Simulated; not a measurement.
# Bi2Se3 (R-3m) as a reference phase

Wanted: Bi2Se3 (R-3m) at rest, in the settings of the defect cells.

Method: plane-wave PAW DFT, r2SCAN; relaxation of a reference phase for chemical potentials; PAW set soft_1.

### 1. Set-up

The structure is trigonal, space group R-3m (No. 166). The conventional cell has a = 4.191 Å, b = 4.191 Å, c = 29.929 Å, α = 90.00°, β = 90.00°, γ = 120.00°. Bi has 6 Se at 2.89 to 3.11 Å nearest. Se has 6 Bi at 3.11 Å nearest. Nearest to Se lie 3 Bi at 2.89 Å. Farther neighbours and most contacts between anions are not listed.

### 2. Reference phase

Lattice and positions are set free, within the symmetry that the program keeps.

r2scan/input.yaml

```yaml
crystal:
  lattice:
    - [2.0956833, 1.2099433, 9.9762291]
    - [-2.0956833, 1.2099433, 9.9762291]
    - [0.0, -2.4198866, 9.9762291]
  atoms:
    - { symbol: Bi, position: [0.398435, 0.398435, 0.398435] }
    - { symbol: Bi, position: [0.601565, 0.601565, 0.601565] }
    - { symbol: Se, position: [1.0, 0.0, 0.0] }
    - { symbol: Se, position: [0.215715, 0.215715, 0.215715] }
    - { symbol: Se, position: [0.784285, 0.784285, 0.784285] }
basis:
  ecutwfc: 500
  xc_grid: 2
hamiltonian:
  xc: r2scan
  pseudopotentials: { kind: paw, paw: { folder: soft_1 } }
kpoints:
  mp_grid: { grid: [7, 7, 7] }
scf:
  occupations: { method: fermi_dirac, width: 0.01 }
  max_iter: 150
output:
  forces: true
  stress: true
relax:
  f_tol: 0.01
  max_steps: 60
  cell: {}
checkpoint:
  write: "../r2scan.run"
  compress: false
  write_wavefunctions: false
  write_every: 100000
```

Command:

```sh
$ dft run input.yaml --threads 4 --pin off --max-ram 6594MiB --backend cpu --events-out ev --progress --plain --runs-dir out
```

Numbers of over 12 decimals in the logs are rounded to 6 here.

Log:

```text
[... repeated set-up lines and file paths are left out, and long positions are rounded to six places ...]
basis.fft_grid_basis auto: the FFT boxes are laid along the combinations [[1, 0, -1], [0, 1, -1], [0, 0, 1]] of the cell's own vectors, 4.191, 4.191 and 10.266 Å long. The dense box has 32×32×75 points. [...]
Engine: dft, x86_64-unknown-linux-gnu
Pseudopotentials: kind: paw
Pseudopotential: Bi, paw, valence charge 15, recommended cutoff 500 eV (meta_gga), soft_1/Bi.paw
Pseudopotential: Se, paw, valence charge 16, recommended cutoff 500 eV (meta_gga), soft_1/Se.paw
Functional definition: r2SCAN
  parameter k0 = 0.174
  parameter k1 = 0.065
  parameter a1 = 4.9479
  exchange = r2scan_x(k0 = k0, k1 = k1, a1 = a1)
  correlation = r2scan_c
Crystal: 5 atoms, lattice volume = 151.778 Å³
Basis set: ecut = 500 eV, 3919 PW (Γ), FFT grids on a1−a3, a2−a3, a3, exchange–correlation on 64×64×150 points (8 copies of the dense FFT grid, shifted against one another)
Bands: 47, of which v1, the nominal top of the filled ones, is band 39 counted from 1 (38 counted from 0)
Symmetry: 12 space group operations
Space group: R-3m (ITA 166), of the structure as read, at distance tolerance 5.3e-5 Å
k-points: 44 of 343
Non-local potential: Bi, projectors of the file, l = 0: 2, l = 1: 2, l = 2: 2, l = 3: 1
Non-local potential: Se, projectors of the file, l = 0: 2, l = 1: 2, l = 2: 3, l = 3: 1
PAW form: soft (Blöchl's): semilocal exchange-correlation on the pseudo side does not see the compensation charge
PAW frozen core: Bi, regenerated for the run's functional (the file was generated under x = pbe(κ = 0.804, μ = 0.219515), c = pbe(β = 0.066725))
PAW frozen core: Se, regenerated for the run's functional (the file was generated under x = pbe(κ = 0.804, μ = 0.219515), c = pbe(β = 0.066725))
PAW one-centre angular grid: Bi, 590 points (default); XC on 160 Gauss nodes
PAW one-centre angular grid: Se, 590 points (default); XC on 160 Gauss nodes
Initial density: superposition of atomic densities (chi_scale 0.1, normalization cell, long waves kept (reshape's long-wave potential 0.42 eV rms))
Initial wavefunctions: pseudopotential atomic-orbital guess
Functional: x = r2scan, c = r2scan; τ floored in thin density (d = 2e-4 eV/Å³)
SCF iter   1: F=—  HF=-41263.477481 eV  |F-HF|=—  |Δ(HF+E_count)|=         —  Δρ=2.79e-2  dr2=3.81e0  dr2_τ=1.36e-2  ethr=3.10e-3  ⟨swp⟩=7.5  Hψ=8769  notcnv=0
preconditioner: auto → Resta (q_TF=auto, 2.442 Å⁻¹)  ε∞=3.7  [insulator: Δε(μ)=0.212 eV  Ē_g=9.620 eV  σ=0.010 eV  W_gap=1.00  n_scr=42 (ndim 8)  ℏωp=15.9 eV  f_vac=0.046  D(μ)=0.00/eV (n_scr^D=0)  ε∞_Penn≈3.7]
SCF iter   2: F=—  HF=-41263.225612 eV  |F-HF|=—  |Δ(HF+E_count)|=   2.52e-1  Δρ=1.71e-2  dr2=7.81e-1  dr2_τ=2.15e-2  ethr=3.10e-3  ⟨swp⟩=3.0  Hψ=2988  notcnv=0  defer=65
SCF iter   3: F=—  HF=-41263.186728 eV  |F-HF|=—  |Δ(HF+E_count)|=   3.89e-2  Δρ=1.01e-2  dr2=1.24e-1  dr2_τ=2.63e-3  ethr=1.00e-3  ⟨swp⟩=2.8  Hψ=2480  notcnv=0  defer=21
automatic band count: iteration 3 solves 46 bands in place of 47: the levels show a gap, and the empty bands left out lie too high to hold charge; the band table lists the bands solved (type scf.n_extra_bands for more)
SCF iter   4: F=—  HF=-41263.219899 eV  |F-HF|=—  |Δ(HF+E_count)|=   3.32e-2  Δρ=1.91e-3  dr2=5.83e-3  dr2_τ=2.32e-4  ethr=1.59e-4  ⟨swp⟩=3.0  Hψ=4178  notcnv=0  defer=44
SCF iter   5: F=—  HF=-41263.219470 eV  |F-HF|=—  |Δ(HF+E_count)|=   4.29e-4  Δρ=8.00e-4  dr2=1.31e-3  dr2_τ=2.39e-5  ethr=7.48e-6  ⟨swp⟩=2.7  Hψ=4008  notcnv=0  defer=44
SCF iter   6: F=—  HF=-41263.219866 eV  |F-HF|=—  |Δ(HF+E_count)|=   3.96e-4  Δρ=1.91e-4  dr2=1.05e-4  dr2_τ=1.94e-6  ethr=1.68e-6  ⟨swp⟩=2.0  Hψ=2640  notcnv=0  defer=44
SCF iter   7: F=—  HF=-41263.219889 eV  |F-HF|=—  |Δ(HF+E_count)|=   2.29e-5  Δρ=4.77e-5  dr2=8.22e-6  dr2_τ=2.77e-7  ethr=1.35e-7  ⟨swp⟩=2.0  Hψ=3696  notcnv=0  defer=44
SCF iter   8: F=—  HF=-41263.219910 eV  |F-HF|=—  |Δ(HF+E_count)|=   2.14e-5  Δρ=1.78e-5  dr2=8.53e-7  dr2_τ=2.00e-8  ethr=1.05e-8  ⟨swp⟩=2.0  Hψ=3706  notcnv=0  defer=44
SCF iter   9: F=—  HF=-41263.219910 eV  |F-HF|=—  |Δ(HF+E_count)|=   3.82e-7  Δρ=6.68e-6  dr2=1.21e-7  dr2_τ=1.28e-9  ethr=1.28e-10  ⟨swp⟩=4.7  Hψ=7014  notcnv=0
SCF iter  10: F=-41263.219911 eV  HF=-41263.219911 eV  |F-HF|=1.28e-9  |Δ(HF+E_count)|=   8.92e-8  Δρ=1.22e-6  dr2=3.81e-9  dr2_τ=5.33e-11  ethr=1.28e-10  ⟨swp⟩=4.0  Hψ=6146  notcnv=0
SCF 1 converged in 10 iterations: F = -41263.219911 eV  dr2 = 3.81e-9
  greatest PAW one-centre occupation: 1.000 electrons in one spin orbital (limit 2), on the Se atom at site 4 (counted from 0), in its partial waves of l = 2
relax step   1: F+E_penalty+E_count = -41263.21991056 eV  Δ(F+E_penalty+E_count) = +0.000e0 eV  max|allowed force component| = 2.619e-1 eV/Å  Δτ_max = 0.0000 Å  P = -1.173 GPa  Ω = 151.778 Å³  (10 SCF iters, dr2 threshold 1.00e-7 eV, accepted)
[... the SCF cycles and remarks between the steps are left out from here to the last step ...]
relax step   2: F+E_penalty+E_count = -41263.20714221 eV  Δ(F+E_penalty+E_count) = +1.277e-2 eV  max|allowed force component| = 3.870e-1 eV/Å  Δτ_max = 0.1323 Å  P = +1.367 GPa  Ω = 150.591 Å³  energy of the carried Pulay correction = +6.203e-5 eV  (8 SCF iters, dr2 threshold 5.00e-7 eV, rejected (line search))
relax step   3: F+E_penalty+E_count = -41263.23486513 eV  Δ(F+E_penalty+E_count) = -1.495e-2 eV  max|allowed force component| = 6.936e-3 eV/Å  Δτ_max = 0.0391 Å  P = +0.011 GPa  Ω = 150.282 Å³  energy of the carried Pulay correction = +7.822e-5 eV  (11 SCF iters, accepted)
relax step   4: F+E_penalty+E_count = -41263.23508136 eV  Δ(F+E_penalty+E_count) = -2.162e-4 eV  max|allowed force component| = 4.647e-3 eV/Å  Δτ_max = 0.0144 Å  P = +0.013 GPa  Ω = 150.810 Å³  energy of the carried Pulay correction = +5.050e-5 eV  (8 SCF iters, dr2 threshold 7.82e-9 eV, accepted)
relax step   5: F+E_penalty+E_count = -41263.23514638 eV  Δ(F+E_penalty+E_count) = -6.502e-5 eV  max|allowed force component| = 2.591e-3 eV/Å  Δτ_max = 0.0033 Å  P = +0.013 GPa  Ω = 150.947 Å³  energy of the carried Pulay correction = +4.337e-5 eV  (6 SCF iters, dr2 threshold 1.36e-8 eV, accepted)
Basis set: ecut = 500 eV, 3871 PW (Γ), FFT grids on a1−a3, a2−a3, a3, exchange–correlation on 64×64×160 points (8 copies of the dense FFT grid, shifted against one another)
Initial wavefunctions: pseudopotential atomic-orbital guess (no wavefunctions were taken with the density)
iter 1 solved again at ethr=1.18e-7 eV; its pass at ethr=3.10e-3 eV (dr2=9.21e-5 eV) is discarded
SCF iter   1: F=—  HF=-41263.235084 eV  |F-HF|=—  |Δ(HF+E_count)|=         —  Δρ=2.76e-5  dr2=3.90e-8  dr2_τ=3.14e-8  ethr=1.18e-7  ⟨swp⟩=3.0  Hψ=14705  notcnv=0
SCF iter   2: F=—  HF=-41263.235100 eV  |F-HF|=—  |Δ(HF+E_count)|=   1.62e-5  Δρ=1.40e-5  dr2=1.17e-8  dr2_τ=8.13e-8  ethr=5.00e-11  ⟨swp⟩=2.9  Hψ=3973  notcnv=0
SCF iter   3: F=—  HF=-41263.235102 eV  |F-HF|=—  |Δ(HF+E_count)|=   1.90e-6  Δρ=2.13e-6  dr2=4.79e-9  dr2_τ=1.65e-9  ethr=1.51e-11  ⟨swp⟩=2.0  Hψ=2684  notcnv=0
SCF iter   4: F=—  HF=-41263.235102 eV  |F-HF|=—  |Δ(HF+E_count)|=   3.94e-8  Δρ=3.78e-7  dr2=4.01e-10  dr2_τ=1.38e-11  ethr=6.15e-12  ⟨swp⟩=2.0  Hψ=2466  notcnv=0
SCF iter   5: F=—  HF=-41263.235102 eV  |F-HF|=—  |Δ(HF+E_count)|=  3.64e-10  Δρ=2.59e-7  dr2=5.10e-11  dr2_τ=2.08e-11  ethr=1.00e-12  ⟨swp⟩=2.1  Hψ=3301  notcnv=0
SCF iter   6: F=-41263.235102 eV  HF=-41263.235102 eV  |F-HF|=7.28e-12  |Δ(HF+E_count)|=  5.17e-10  Δρ=5.24e-8  dr2=5.07e-12  dr2_τ=3.60e-13  ethr=1.00e-12  ⟨swp⟩=4.0  Hψ=7283  notcnv=0
SCF 6 converged in 6 iterations: F = -41263.235102 eV  dr2 = 5.07e-12
relax step   6: F+E_penalty+E_count = -41263.23510216 eV  Δ(F+E_penalty+E_count) = +4.422e-5 eV  max|allowed force component| = 2.617e-3 eV/Å  Δτ_max = 0.0000 Å  P = +0.013 GPa  Ω = 150.947 Å³  stress off target by 2.89e-2 GPa  SCF on the basis re-selected at this cell (its energy is not comparable with the rows above)  (6 SCF iters)
basis re-selected at this cell: Δ(F+E_penalty+E_count) = +4.422e-5 eV, ΔP = +0.000 GPa vs the last step (what re-selecting the basis moved, of the pressure what is left beyond the Pulay correction that the steps carried, after the strain that the cell walked [...]
SCF converged after 6 iterations
Free energy (F): -41263.235102 eV
Harris-Foulkes:  -41263.235102 eV  (|F-HF|=7.28e-12)
Internal energy: -41263.235102 eV  (E = F + TS)
E sigma→0 (E₀):  -41263.235102 eV
Fermi energy:    7.915612 eV
--- Per-component energies (eV) ---
  E_band       = -1481.601619
  E_kinetic    = 833.562398
  E_local      = -11257.045269  (includes V_loc(G=0)·N_el)
  E_nonlocal   = -244.184928
  E_hartree    = 5465.235463
  E_xc         = -525.943914
  E_vxc        = -576.550625  (∫ρ·V_xc dr)
  E_paw        = -27797.610676  (= ΣΔE_a)
  E_vpaw       = -1201.001519  (= ΣTr[D̂ρ^β])
  E_aug_tail   = 0.000257  (compensation charges beyond the density's cutoff)
  E_vtau       = 33.147168  (kinetic-family band-sum trace: ∫τ·v_τ [+ j·A + Jᵃ·Aᵃ] dr)
  E_ewald      = -7733.704877
  E_core_change = -3.543557  (= ΣΔE_core)
  E_smearing   = -0.000000  (= −TS)
  E_closure    = -0.000000  (closes the sum)
  Σ components = -41263.235102   (vs F -41263.235102, Δ=0.00e0)
--- Forces (eV/Å), atoms counted from 1 ---
  atom   1  Bi     0.00000000     0.00000000     0.00041457
  atom   2  Bi    -0.00000000    -0.00000000    -0.00041457
  atom   3  Se    -0.00000000    -0.00000000     0.00000000
  atom   4  Se     0.00000000     0.00000000    -0.00261731
  atom   5  Se    -0.00000000    -0.00000000     0.00261731
  max |Σ_I F_I| component: 2.10e-30 eV/Å
--- Stress (GPa, compression-positive) ---
        0.005646       0.000000       0.000000
        0.000000       0.005646       0.000000
        0.000000       0.000000       0.028864
  P = ⅓ Tr σ = 0.0134 GPa (0.134 kbar)
--- Relaxed structure (5 steps of the walk, 4 accepted, 1 SCFs on fresh bases) ---
  F+E_penalty+E_count = -41263.23510216 eV   max|allowed force component| = 2.617e-3 eV/Å   (the final SCF, on the basis selected at the relaxed cell)
  cell:  # Å, volume = 150.9467 Å³
    - [2.082248, 1.202187, 10.050042]
    - [-2.082248, 1.202187, 10.050042]
    - [0, -2.404373, 10.050042]
  atoms:
    - { symbol: Bi, position: [0.397733, 0.397733, 0.397733] }
    - { symbol: Bi, position: [0.602267, 0.602267, 0.602267] }
    - { symbol: Se, position: [1.000000, 0.0, 5.551115123125783e-17] }
    - { symbol: Se, position: [0.217613, 0.217613, 0.217613] }
    - { symbol: Se, position: [0.782387, 0.782387, 0.782387] }
```

It took 42 s on 4 threads of Intel Xeon Platinum 8259CL at 2.50GHz (Skylake/Cascade Lake), shared host; peak memory 0.92 GiB; 2.6 min of CPU time.

The steps of the relaxation:

```tsv
step	energy less that of the first step (eV)	largest force component (eV/Å)	pressure (GPa)	volume (Å³)
1	0.0000	0.2619	-1.17	151.78
2	0.0128	0.3870	1.37	150.59
3	-0.0150	0.0069	0.01	150.28
4	-0.0152	0.0046	0.01	150.81
5	-0.0152	0.0026	0.01	150.95
6*	-0.0152	0.0026	0.01	150.95
```

Relaxation steps marked * repeat the geometry before them on a plane-wave basis chosen anew for their cell, so energy and pressure can jump there. Relaxation step 2 was tried and not accepted.

The run keeps the 12 symmetry operations that it works with, so distortions that break them were not tested.

```tsv
conventional cell, symmetrised	before	after	change
a (Å)	4.191	4.164	-0.6 %
b (Å)	4.191	4.164	-0.6 %
c (Å)	29.929	30.150	+0.7 %
volume (Å³/atom)	30.36	30.19	-0.5 %
```

The atoms that moved most (Å, as changes of fractional coordinates times the final cell):

```tsv
atom	dx	dy	dz	length
Se4	0.000	0.000	0.057	0.057
Se5	0.000	0.000	-0.057	0.057
Bi1	0.000	0.000	-0.021	0.021
Bi2	0.000	0.000	0.021	0.021
```

The relaxed structure:

```
Bi Se
1.0
     2.08225    1.20219   10.05004
    -2.08225    1.20219   10.05004
     0.00000   -2.40437   10.05004
Bi Se
2 3
Direct
  0.39773 0.39773 0.39773
  0.60227 0.60227 0.60227
  0.00000 0.00000 0.00000
  0.21761 0.21761 0.21761
  0.78239 0.78239 0.78239
```

Numbers from this step:

- energy per atom on the program's zero: -8252.6470 eV

The relaxation ends with a largest force component of 0.0026 eV/Å and a pressure of 0.01 GPa.

### 3. What came out

| Quantity | Value |
| --- | --- |
| formation energy from Bi (A7 rhombohedral) and Se (trigonal (grey) selenium) | -0.430 eV/atom |
| volume per atom, start and end | 30.36 and 30.19 Å³ |
| cell vectors at the end, lengths | 10.334, 10.334, 10.334 Å |

What this shows: The cell shrank by 0.5 % in volume. From the first step to the last the energy fell by 0.015 eV, across changes of basis, and the largest move was 0.06 Å (Se4 and 1 other atom alike). The energy per atom is on the program's own zero and has a meaning only in differences between runs alike.

[Logs are printed without paths, hosts, clocks, repeated set-up lines and the standing remarks that a program may print on its own settings, such as how far it seeks lower states.]

[Elemental Th, Pa, Ac and Ra were run at their measured lattice, without relaxation.]

[Hosts, paths, dates, database ids (printed as entryN), source tags and the programs' standing remarks are cut or masked in the printed files.]
